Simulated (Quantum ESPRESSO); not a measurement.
# AlCl3 (C2/m): the Cl K absorption edge

How do site, polarisation and core hole shape the Cl K edge of AlCl3 (C2/m)?

Method: X-ray absorption near-edge structure, plane-wave PAW LDA, one-electron final states by a Lanczos continued fraction, in Quantum ESPRESSO 7.5.

## Step 1: The structure

It takes space group C2/m (No. 12, monoclinic). The conventional cell has a = 5.914 Å, b = 10.234 Å, c = 6.148 Å, α = 90.00°, β = 108.25°, γ = 90.00°. Cl has 2 Al at 2.31 Å nearest. Nearest to Cl lie 2 Al at 2.31 Å. Nearest to Al lie 6 Cl at 2.31 Å. Farther neighbours and most contacts between anions are not listed.

## Step 2: Ground state of the crystal

A plain self-consistent run shows whether there is a gap, which decides the set-up of the core-hole run.

The input, scf.in:

```
&control
   calculation='scf', prefix='x', pseudo_dir='../pp', outdir='tmp', tprnfor=.true.
/
&system
   ibrav=0, nat=8, ntyp=4, nbnd=29
   ecutwfc=51, ecutrho=290
   occupations='smearing', smearing='mv', degauss=0.015
/
&electrons
   conv_thr=8.0e-08, electron_maxstep=120
   mixing_beta=0.5
/
ATOMIC_SPECIES
Cl3 1.0 Cl.lda-nl-kjpaw.UPF
Cl 1.0 Cl.lda-nl-kjpaw.UPF
Cl4 1.0 Cl.lda-nl-kjpaw.UPF
Al 1.0 Al.lda-nl-kjpaw.UPF
CELL_PARAMETERS angstrom
  2.95700000 -5.11700000 0.00000000
  2.95700000 5.11700000 0.00000000
  -1.92533108 0.00000000 5.83875023
ATOMIC_POSITIONS crystal
Cl3  0.78530000 0.78530000 0.77370000
Cl   0.21470000 0.21470000 0.22630000
Cl4  0.42689000 0.06951000 0.77520000
Cl   0.93049000 0.57311000 0.22480000
Cl   0.57311000 0.93049000 0.22480000
Cl   0.06951000 0.42689000 0.77520000
Al   0.16620000 0.83380000 0.00000000
Al   0.83380000 0.16620000 0.00000000
K_POINTS automatic
6 6 5 0 0 0
```

The input, Cl.lda-nl-kjpaw.ld1.in:

```
&input
   title='Cl', zed=17., rel=1, iswitch=3, dft='PZ',
   config='[Ne] 3s2 3p5 3d-1'
/
&inputp
   file_pseudopw='Cl.lda-nl-kjpaw.UPF', author='',
   lpaw=.true.,
   pseudotype=3,
   lloc=2,
   which_augfun='PSQ',
   rmatch_augfun_nc=.true.,
   nlcc=.true.,
   new_core_ps=.true.,
   rcore=1.3,
   tm=.true.,
   lgipaw_reconstruction=.true., use_paw_as_gipaw=.true.
/
5
3S  1  0  2.00  0.00  1.20  1.30  0.0
3S  1  0  0.00  6.20  1.20  1.30  0.0
3P  2  1  5.00  0.00  1.30  1.60  0.0
3P  2  1  0.00  3.20  1.30  1.60  0.0
3D  3  2  0.00  1.50  1.10  1.10  0.0
```

The input, Al.lda-nl-kjpaw.ld1.in:

```
&input
   title='Al', zed=13., rel=1, iswitch=3, dft='PZ',
   config='[Ne] 3s2 3p1 3d-1'
/
&inputp
   file_pseudopw='Al.lda-nl-kjpaw.UPF', author='',
   lpaw=.true.,
   pseudotype=3,
   lloc=2,
   which_augfun='PSQ',
   rmatch_augfun_nc=.true.,
   nlcc=.true.,
   new_core_ps=.true.,
   rcore=1.8,
   tm=.true.,
   lgipaw_reconstruction=.true., use_paw_as_gipaw=.true.
/
5
3S  1  0  2.00  0.00  1.50  1.90  0.0
3S  1  0  0.00  6.00  1.50  1.90  0.0
3P  2  1  1.00  0.00  1.50  1.90  0.0
3P  2  1  0.00  3.50  1.50  1.90  0.0
3D  3  2  0.00  1.00  1.90  1.90  0.0
```

Launch:

```
$ OMP_NUM_THREADS=1 mpirun --oversubscribe --bind-to none -np 4 pw.x -nk 4 -in scf.in > scf.out
```

Log:

```text
     [... banner and references ...]
G-vector sticks info
     --------------------

     Using Slab Decomposition

     bravais-lattice index     =            0
     lattice parameter (alat)  =      11.1682  a.u.
     unit-cell volume          =    1192.3760 (a.u.)^3
     number of atoms/cell      =            8
     number of atomic types    =            4
     number of electrons       =        48.00
     number of Kohn-Sham states=           29
     kinetic-energy cutoff     =      51.0000  Ry
     charge density cutoff     =     290.0000  Ry
     scf convergence threshold =      8.0E-08
     mixing beta               =       0.5000
     number of iterations used =            8  plain     mixing
     Exchange-correlation= SLA  PZ   NOGX NOGC
                           (   1   1   0   0   0   0   0)

     celldm(1)=  11.168192  celldm(2)=   0.000000  celldm(3)=   0.000000
     celldm(4)=   0.000000  celldm(5)=   0.000000  celldm(6)=   0.000000

     crystal axes: (cart. coord. in units of alat)
               a(1) = (   0.500342  -0.865828   0.000000 )
               a(2) = (   0.500342   0.865828   0.000000 )
               a(3) = (  -0.325778   0.000000   0.987952 )

     reciprocal axes: (cart. coord. in units 2 pi/alat)
               b(1) = (  0.999316 -0.577482  0.329525 )
               b(2) = (  0.999316  0.577482  0.329525 )
               b(3) = ( -0.000000  0.000000  1.012195 )

     PseudoPot. #1 for Cl:     Pseudo is Projector augmented-wave + core cor, Zval =  7.0

     PseudoPot. #2 for Cl:     Pseudo is Projector augmented-wave + core cor, Zval =  7.0

     PseudoPot. #3 for Cl:     Pseudo is Projector augmented-wave + core cor, Zval =  7.0

     PseudoPot. #4 for Al:     Pseudo is Projector augmented-wave + core cor, Zval =  3.0

     atomic species   valence    mass     pseudopotential
     Cl3               7.00     1.00000     Cl( 1.00)
     Cl                7.00     1.00000     Cl( 1.00)
     Cl4               7.00     1.00000     Cl( 1.00)
     Al                3.00     1.00000     Al( 1.00)

     No symmetry found

   Cartesian axes

     site n.     atom                  positions (alat units)
         1        Cl3    tau(   1) = (   0.5337836   0.0000000   0.7643786  )
         2        Cl     tau(   2) = (   0.1411235   0.0000000   0.2235736  )
         3        Cl4    tau(   3) = (  -0.0041729  -0.3094295   0.7658605  )
         4        Cl     tau(   4) = (   0.6790800  -0.3094295   0.2220916  )
         5        Cl     tau(   5) = (   0.6790800   0.3094295   0.2220916  )
         6        Cl     tau(   6) = (  -0.0041729   0.3094295   0.7658605  )
         7        Al     tau(   7) = (   0.5003424   0.5780265   0.0000000  )
         8        Al     tau(   8) = (   0.5003424  -0.5780265   0.0000000  )

     number of k points=    92  Marzari-Vanderbilt smearing, width (Ry)=  0.0150
                       cart. coord. in units 2pi/alat
        k(    1) = (   0.0000000   0.0000000   0.0000000), wk =   0.0111111
        k(    2) = (   0.0000000   0.0000000   0.2024390), wk =   0.0222222
        k(    3) = (   0.0000000   0.0000000   0.4048779), wk =   0.0222222
        k(    4) = (   0.1665526   0.0962470   0.0549208), wk =   0.0222222
        k(    5) = (   0.1665526   0.0962470   0.2573598), wk =   0.0222222
[...]
k(   90) = (   0.1665526  -0.4812351   0.2573598), wk =   0.0222222
        k(   91) = (   0.0000000  -0.3849881  -0.2024390), wk =   0.0222222
        k(   92) = (   0.0000000  -0.3849881  -0.4048779), wk =   0.0222222

     Dense  grid:    99387 G-vectors     FFT dimensions: (  64,  64,  64)

     Smooth grid:    58733 G-vectors     FFT dimensions: (  54,  54,  54)

     Initial potential from superposition of free atoms

     starting charge      47.9959, renormalised to      48.0000
     Starting wfcs are   32 randomized atomic wfcs
     Checking if some PAW data can be deallocated...

     per-process dynamical memory:   143.1 Mb

     Self-consistent Calculation

     iteration #  1     ecut=    51.00 Ry     beta= 0.50
     Davidson diagonalization with overlap
     ethr =  1.00E-02,  avg # of iterations =  4.1

     Threshold (ethr) on eigenvalues was too large:
     Diagonalizing with lowered threshold

     Davidson diagonalization with overlap
     ethr =  3.31E-04,  avg # of iterations =  3.4

     total energy              =    -535.93782978 Ry
     estimated scf accuracy    <       0.15406551 Ry

     iteration #  2     ecut=    51.00 Ry     beta= 0.50
     Davidson diagonalization with overlap
     ethr =  3.21E-04,  avg # of iterations =  2.7

     total energy              =    -535.96041687 Ry
     estimated scf accuracy    <       0.01312827 Ry

     iteration #  3     ecut=    51.00 Ry     beta= 0.50
     Davidson diagonalization with overlap
     ethr =  2.74E-05,  avg # of iterations =  9.0

     total energy              =    -535.96145436 Ry
     estimated scf accuracy    <       0.00222266 Ry

     iteration #  4     ecut=    51.00 Ry     beta= 0.50
     Davidson diagonalization with overlap
     ethr =  4.63E-06,  avg # of iterations =  6.5

     total energy              =    -535.96162036 Ry
     estimated scf accuracy    <       0.00025158 Ry

     iteration #  5     ecut=    51.00 Ry     beta= 0.50
     Davidson diagonalization with overlap
     ethr =  5.24E-07,  avg # of iterations =  2.7

     total energy              =    -535.96163940 Ry
     estimated scf accuracy    <       0.00000797 Ry

     iteration #  6     ecut=    51.00 Ry     beta= 0.50
     Davidson diagonalization with overlap
     ethr =  1.66E-08,  avg # of iterations =  4.2

     total energy              =    -535.96164335 Ry
     estimated scf accuracy    <       0.00000109 Ry

     iteration #  7     ecut=    51.00 Ry     beta= 0.50
     Davidson diagonalization with overlap
     ethr =  2.28E-09,  avg # of iterations =  3.4

     total energy              =    -535.96164404 Ry
     estimated scf accuracy    <       0.00000031 Ry

     iteration #  8     ecut=    51.00 Ry     beta= 0.50
     Davidson diagonalization with overlap
     ethr =  6.54E-10,  avg # of iterations =  2.3

     End of self-consistent calculation

          k = 0.0000 0.0000 0.0000 (  7369 PWs)   bands (ev):

   -12.8750 -11.5982 -11.4409 -11.4273 -11.1148 -11.1011  -3.7368  -2.7420
    -1.8276  -1.7069  -1.5508  -1.2423  -1.1013  -0.0671   0.4462   0.5771
     0.6895   0.9572   0.9940   1.5597   1.6411   1.7520   1.7590   1.7924
     7.1471   7.3555   8.8674   9.8050  10.4963

     [... bands of 91 further k-points ...]

     the Fermi energy is     5.6739 ev

!    total energy              =    -535.96164409 Ry
     total all-electron energy =     -6490.964192 Ry
     estimated scf accuracy    <          7.8E-09 Ry
     smearing contrib. (-TS)   =      -0.00000000 Ry
     internal energy E=F+TS    =    -535.96164409 Ry

     The total energy is F=E-TS. E is the sum of the following terms:
     one-electron contribution =     -26.21170387 Ry
     hartree contribution      =      36.63506256 Ry
     xc contribution           =     -46.29106964 Ry
     ewald contribution        =    -153.85758847 Ry
     one-center paw contrib.   =    -346.23634466 Ry

     convergence has been achieved in   8 iterations

     Forces acting on atoms (cartesian axes, Ry/au):

     atom    1 type  1   force =     0.00057684   -0.00000025   -0.00031218
     atom    2 type  2   force =    -0.00057757   -0.00000007    0.00031306
     atom    3 type  3   force =    -0.00055658   -0.00117435    0.00026287
     atom    4 type  2   force =     0.00055566   -0.00117497   -0.00026347
     atom    5 type  2   force =     0.00055649    0.00117437   -0.00026369
     atom    6 type  2   force =    -0.00055467    0.00117481    0.00026321
     atom    7 type  4   force =     0.00000016   -0.00196562   -0.00000002
     atom    8 type  4   force =    -0.00000032    0.00196609    0.00000022

     Total force =     0.003953     Total SCF correction =     0.000074

     XML data file, charge density, pseudopotentials, collected wavefunctions

=------------------------------------------------------------------------------=
   JOB DONE.
=------------------------------------------------------------------------------=
```

Elapsed: 53 s, on 4 MPI ranks of Intel Xeon 6975P-C (Granite Rapids), shared host; peak memory 0.2 GiB.

Absorbing atoms carry a label of their own (element plus a letter or digit), as the spectrum program needs them as separate species.

The mesh shows a gap of 5.05 eV, so the hole is first treated in a charged cell, without the excited electron.

## Step 3: Spectrum without a core hole, Cl atom 1

Without a hole the spectrum is the empty density of states of the right symmetry on the absorber, weighted by matrix elements. It needs only the small cell and serves as the baseline.

The absorber has 2 Al at 2.31 Å (bent, 95°, site symmetry m).

The input, xspectra.in:

```
&input_xspectra
   calculation='xanes_dipole', edge='K'
   prefix='x', outdir='tmp', xiabs=1, xe0=4.5082
   xonly_plot=.false., x_save_file='xanes.sav'
   xniter=3000, xcheck_conv=20, xerror=0.005
   xcoordcrys=.false., xepsilon(1)=1, xepsilon(2)=0, xepsilon(3)=0
/
&plot
   xnepoint=413, xemin=-10, xemax=45, terminator=.true., cut_occ_states=.true.
   xgamma=0.4
/
&pseudos
   filecore='../Cl.wfc'
/
&cut_occ
   cut_desmooth=0.1, cut_stepl=0.05, cut_stepu=0.05, cut_ierror=1e-5
/
5 5 4 0 0 0
```

Launch:

```
$ OMP_NUM_THREADS=1 mpirun --oversubscribe --bind-to none -np 4 xspectra.x -nk 4 -in xspectra.in > xspectra.out
```

Log:

```text
     [... banner and references ...]
Reading input_file

     calculation: xanes_dipole

     xepsilon  [cartesian coordinates]:   1.000000   0.000000   0.000000

     xonly_plot: FALSE
        => complete calculation: Lanczos + spectrum plot

     filecore (core-wavefunction file): ../Cl.wfc

     main plot parameters:
        cut_occ_states: TRUE
        gamma_mode:  constant
        -> using xgamma [eV]:  0.40
        xemin [eV]: -10.00
        xemax [eV]:  45.00
        xnepoint:  413
        xe0 [eV]:   4.508200 (energy zero read in input file)

[...]
Results of STEP 1 successfully written in x_save_file
     x_save_file name:
     ->  xanes.sav
     x_save_file version:  2

     ... End STEP 1 ...

     ... Begin STEP 2 ...

     The spectrum is calculated using the following parameters:
        xe0 [eV]:    4.5082
        the occupied states are elimintate from the spectrum
        xemin [eV]: -10.00
        xemax [eV]:  45.00
        xnepoint:  413
        constant broadening parameter [eV]:    0.400
        Core level energy [eV]:  -2822.
         (from electron binding energy of neutral atoms in X-ray data booklet)

     Cross-section successfully written in xanes.dat

     ... End STEP 2 ...

                                END JOB XSpectra
```

Wall time 1.9 min (4 MPI ranks); peak memory 0.11 GiB.

The Cl K spectrum, Cl atom 1, no core hole (energy from the lowest empty level; intensity scaled to a mean of 1 over the first 20 eV; the points at xe0, where the cut of filled states can leave a spike, are interpolated; polarised curves are means over the symmetry-equivalent atoms):

```csv
E (eV),isotropic,ε ∥ x,ε ∥ y,ε ∥ z
-2.0,0.06,0.04,0.10,0.05
-1.5,0.09,0.05,0.14,0.07
-1.0,0.13,0.07,0.22,0.10
-0.5,0.24,0.10,0.45,0.16
0.0,0.59,0.19,1.22,0.37
0.5,1.04,0.43,1.99,0.70
1.0,0.74,0.45,1.16,0.61
1.5,0.39,0.29,0.54,0.34
2.0,0.44,0.43,0.49,0.41
2.5,0.69,0.66,0.74,0.67
3.0,0.96,0.86,1.00,1.02
3.5,1.22,0.98,1.34,1.33
4.0,1.43,1.02,1.64,1.63
4.5,1.62,1.27,1.71,1.89
5.0,1.40,1.22,1.48,1.51
5.5,1.43,1.26,1.51,1.50
6.0,1.51,1.40,1.71,1.41
6.5,1.54,1.60,1.69,1.33
7.0,1.62,1.72,1.66,1.50
7.5,1.55,1.66,1.55,1.42
8.0,1.22,1.24,1.28,1.15
8.5,0.93,0.86,1.00,0.92
9.0,0.82,0.69,0.99,0.77
9.5,0.70,0.60,0.84,0.65
10.0,0.63,0.63,0.69,0.57
10.5,0.68,0.72,0.70,0.63
11.0,0.69,0.71,0.73,0.61
11.5,0.66,0.67,0.70,0.61
12.0,0.68,0.65,0.69,0.71
12.5,0.71,0.68,0.71,0.75
13.0,0.74,0.77,0.72,0.74
13.5,0.76,0.80,0.72,0.75
14.0,0.82,0.83,0.78,0.85
14.5,0.92,0.90,0.85,1.02
15.0,0.94,0.86,0.89,1.07
15.5,0.99,0.94,0.91,1.11
16.0,1.04,0.98,0.99,1.15
16.5,1.11,0.98,1.09,1.26
17.0,1.16,1.04,1.23,1.20
17.5,1.22,1.12,1.29,1.25
18.0,1.18,1.14,1.24,1.15
18.5,1.04,1.02,1.09,1.02
19.0,0.98,0.92,1.06,0.97
19.5,0.98,0.91,1.10,0.93
20.0,1.01,0.97,1.14,0.92
20.5,1.01,1.02,1.13,0.87
21.0,0.94,0.92,1.04,0.84
21.5,0.93,0.92,0.96,0.92
22.0,0.95,0.97,0.92,0.95
22.5,0.93,0.95,0.94,0.89
23.0,0.91,0.94,0.95,0.84
23.5,0.86,0.86,0.91,0.81
24.0,0.78,0.78,0.81,0.75
24.5,0.75,0.75,0.76,0.72
25.0,0.78,0.80,0.78,0.76
25.5,0.77,0.80,0.74,0.77
26.0,0.78,0.80,0.71,0.83
26.5,0.81,0.86,0.68,0.88
27.0,0.75,0.81,0.63,0.80
27.5,0.72,0.81,0.58,0.78
28.0,0.75,0.86,0.57,0.83
28.5,0.75,0.88,0.55,0.82
29.0,0.77,0.89,0.55,0.88
29.5,0.74,0.84,0.55,0.83
30.0,0.72,0.81,0.57,0.79
30.5,0.73,0.84,0.58,0.78
31.0,0.74,0.87,0.59,0.77
31.5,0.79,0.88,0.64,0.84
32.0,0.84,0.90,0.70,0.91
```

Main maxima below 24 eV (height): 0.6 eV (1.05), 4.6 eV (1.62), 7.2 eV (1.67), 17.6 eV (1.22), 20.3 eV (1.02) and 21.8 eV (0.95). A K edge sees empty p states on the absorber.

## Step 4: Another broadening

The final state's lifetime shortens with energy, so measured features broaden above the edge; the saved Lanczos coefficients are redrawn with a width that grows.

The input, xspectra_plot.in:

```
&input_xspectra
   calculation='xanes_dipole', edge='K'
   prefix='x', outdir='tmp', xiabs=1, xe0=4.5082
   xonly_plot=.true., x_save_file='xanes.sav'
   xniter=3000, xcheck_conv=20, xerror=0.005
   xcoordcrys=.false., xepsilon(1)=1, xepsilon(2)=0, xepsilon(3)=0
/
&plot
   xnepoint=413, xemin=-10, xemax=45, terminator=.true., cut_occ_states=.true.
   gamma_mode='variable', gamma_energy(1)=4, gamma_energy(2)=25, gamma_value(1)=0.32, gamma_value(2)=2.5
/
&pseudos
   filecore='../Cl.wfc'
/
&cut_occ
   cut_desmooth=0.1, cut_stepl=0.05, cut_stepu=0.05, cut_ierror=1e-5
/
5 5 4 0 0 0
```

Launch:

```
$ OMP_NUM_THREADS=1 xspectra.x -in xspectra_plot.in > xspectra_plot.out
```

Log:

```text
     [... banner and references ...]
Reading input_file
     -------------------------------------------------------------------------

     calculation: xanes_dipole

     xonly_plot: TRUE
        => only the spectrum plot

     main plot parameters:
        cut_occ_states: TRUE
        gamma_mode:  variable
        -> first, constant up to point ( 4.00, 0.32) [eV]
        -> then, linear up to point (25.00, 2.50) [eV]
        -> finally, constant up to xemax
        xemin [eV]: -10.00
        xemax [eV]:  45.00
        xnepoint:  413
[...]
xemin [eV]: -10.00
        xemax [eV]:  45.00
        xnepoint:  413
        energy-dependent broadening parameter:
         -> first, constant up to point ( 4.00, 0.32) [eV]
         -> then, linear up to point (25.00, 2.50) [eV]
         -> finally, constant up to xemax
        Core level energy [eV]:  -2822.
         (from electron binding energy of neutral atoms in X-ray data booklet)

     Cross-section successfully written in xanes.dat

     -------------------------------------------------------------------------
                                END JOB XSpectra
     -------------------------------------------------------------------------
[key lines of the parts left out:]
Fermi level [eV]:   1.9826
```

It took 4.7 s on 1 MPI rank; peak memory 0.05 GiB.

With a Lorentzian half width 0.32 eV up to 4 eV, rising linearly to 2.5 eV at 25 eV (counted from xe0, 2.5 eV below the zero used here), the maxima are 0.6 eV (1.21), 4.4 eV (1.51), 6.4 eV (1.46) and 17.4 eV (1.02).

(Part 1 of 4 ends here.)

[Banner, clock and machine lines of the logs are left out without a mark of their own.]

[Logs are printed without paths, hosts, clocks, repeated set-up lines and the standing remarks that a program may print on its own settings, such as how far it seeks lower states.]

[Hosts, paths, dates, database ids (printed as entryN), source tags and the programs' standing remarks are cut or masked in the printed files.]

[Lists of maxima count a maximum above −3 eV only where it reaches 4 % of the highest in the window and stands out from its surroundings by 2 % of it (1.5 % where it reaches 55 %); shoulders and weaker maxima are passed over, and of the rest the first, up to two pre-edge ones and the few strongest are named.]
